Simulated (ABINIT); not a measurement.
LiH (Fm-3m), treated twice.

The database entry behind the starting cell differs from later determinations by our own check (the deuteride, about 0.2 % short), so it need not match the best structure at ambient conditions.

Symmetry: Fm-3m, No. 225, cubic system. Conventional cell: a = 4.074 Å, b = 4.074 Å, c = 4.074 Å, α = 90.00°, β = 90.00°, γ = 90.00°. Nearest to Li lie 6 H at 2.04 Å. H has 6 Li at 2.04 Å nearest. Farther neighbours are not listed.

```xyz
2
Lattice="0.0000 2.0368 2.0368 2.0368 0.0000 2.0368 2.0368 2.0368 0.0000" Properties=species:S:1:pos:R:3 pbc="T T T"
Li    0.0000    0.0000    0.0000
H     2.0368    2.0368    2.0368
```

The cell and positions come from the Crystallography Open Database and are kept as given unless a step says otherwise.

The first (ABINIT, G0W0 on PBE, norm-conserving files, 6×6×6 mesh, 46 bands, screening to 130.6 eV, Godby-Needs plasmon pole) moved the gap on the mesh from 3.02 eV to 4.85 eV.

Question: What gap does the second give (ABINIT, evGW on PBE, norm-conserving files, 6×6×6 mesh, 46 bands, screening to 130.6 eV, Godby-Needs plasmon pole, carried to self-consistency)?

5.82 eV, that is +0.97 eV from the first. Updating W too weakens the screening and widens the gap further.

In the updated screening the q = 0 part is built from Kohn-Sham bands under a rigid shift, the other q from the quasiparticle levels.

Measured cost of this study's runs, whether or not they are used above (ABINIT, PBE, LiH, 2 atoms, cutoff 33 Ha), all on 4 MPI ranks of Arm Neoverse V2, shared host:

| run | k-mesh | bands | screening cutoff | frequencies | runs | wall time |
| --- | --- | --- | --- | --- | --- | --- |
| SCF | 8×8×8 | – | – | – | 1 | 2.3 s |
| states at fixed density | 6×6×6 | 54 | – | – | 1 | 5.7 s |
| screening | 6×6×6 | 46 | 4.8 Ha | plasmon pole | 1 | 3.4 s |
| G0W0 self-energy | 6×6×6 | 46 | 4.8 Ha | plasmon pole | 1 | 2 s |
| screening, one cycle | 6×6×6 | 46 | 4.8 Ha | plasmon pole | 8 | 1.4 to 3.5 s each |
| evGW self-energy, one cycle | 6×6×6 | 46 | 4.8 Ha | plasmon pole | 4 | 18 to 19 s each |

Each time is that of one step. Some steps read the files of earlier runs, which need not all be listed here.

[Paths, hosts, dates, memory and timing lines, banners, echoed tables and standing remarks are left out of the program output.]

[Logs are printed without paths, hosts, clocks, repeated set-up lines and the standing remarks that a program may print on its own settings, such as how far it seeks lower states.]

[Runs of the session that timed out or met a known fault of the program may be left out.]

[Hosts, paths, dates, database ids (printed as entryN), source tags and the programs' standing remarks are cut or masked in the printed files.]

[G0W0 gaps are taken among the corrected bands and points alone; a level outside them can change the order at an edge.]

[Where the unnamed code stands beside ABINIT at settings called matched, ABINIT's density can come from a denser mesh and the files from another edition; pairs whose starting gaps differed by over 0.03 eV were left out, so agreement reads better than it is.]
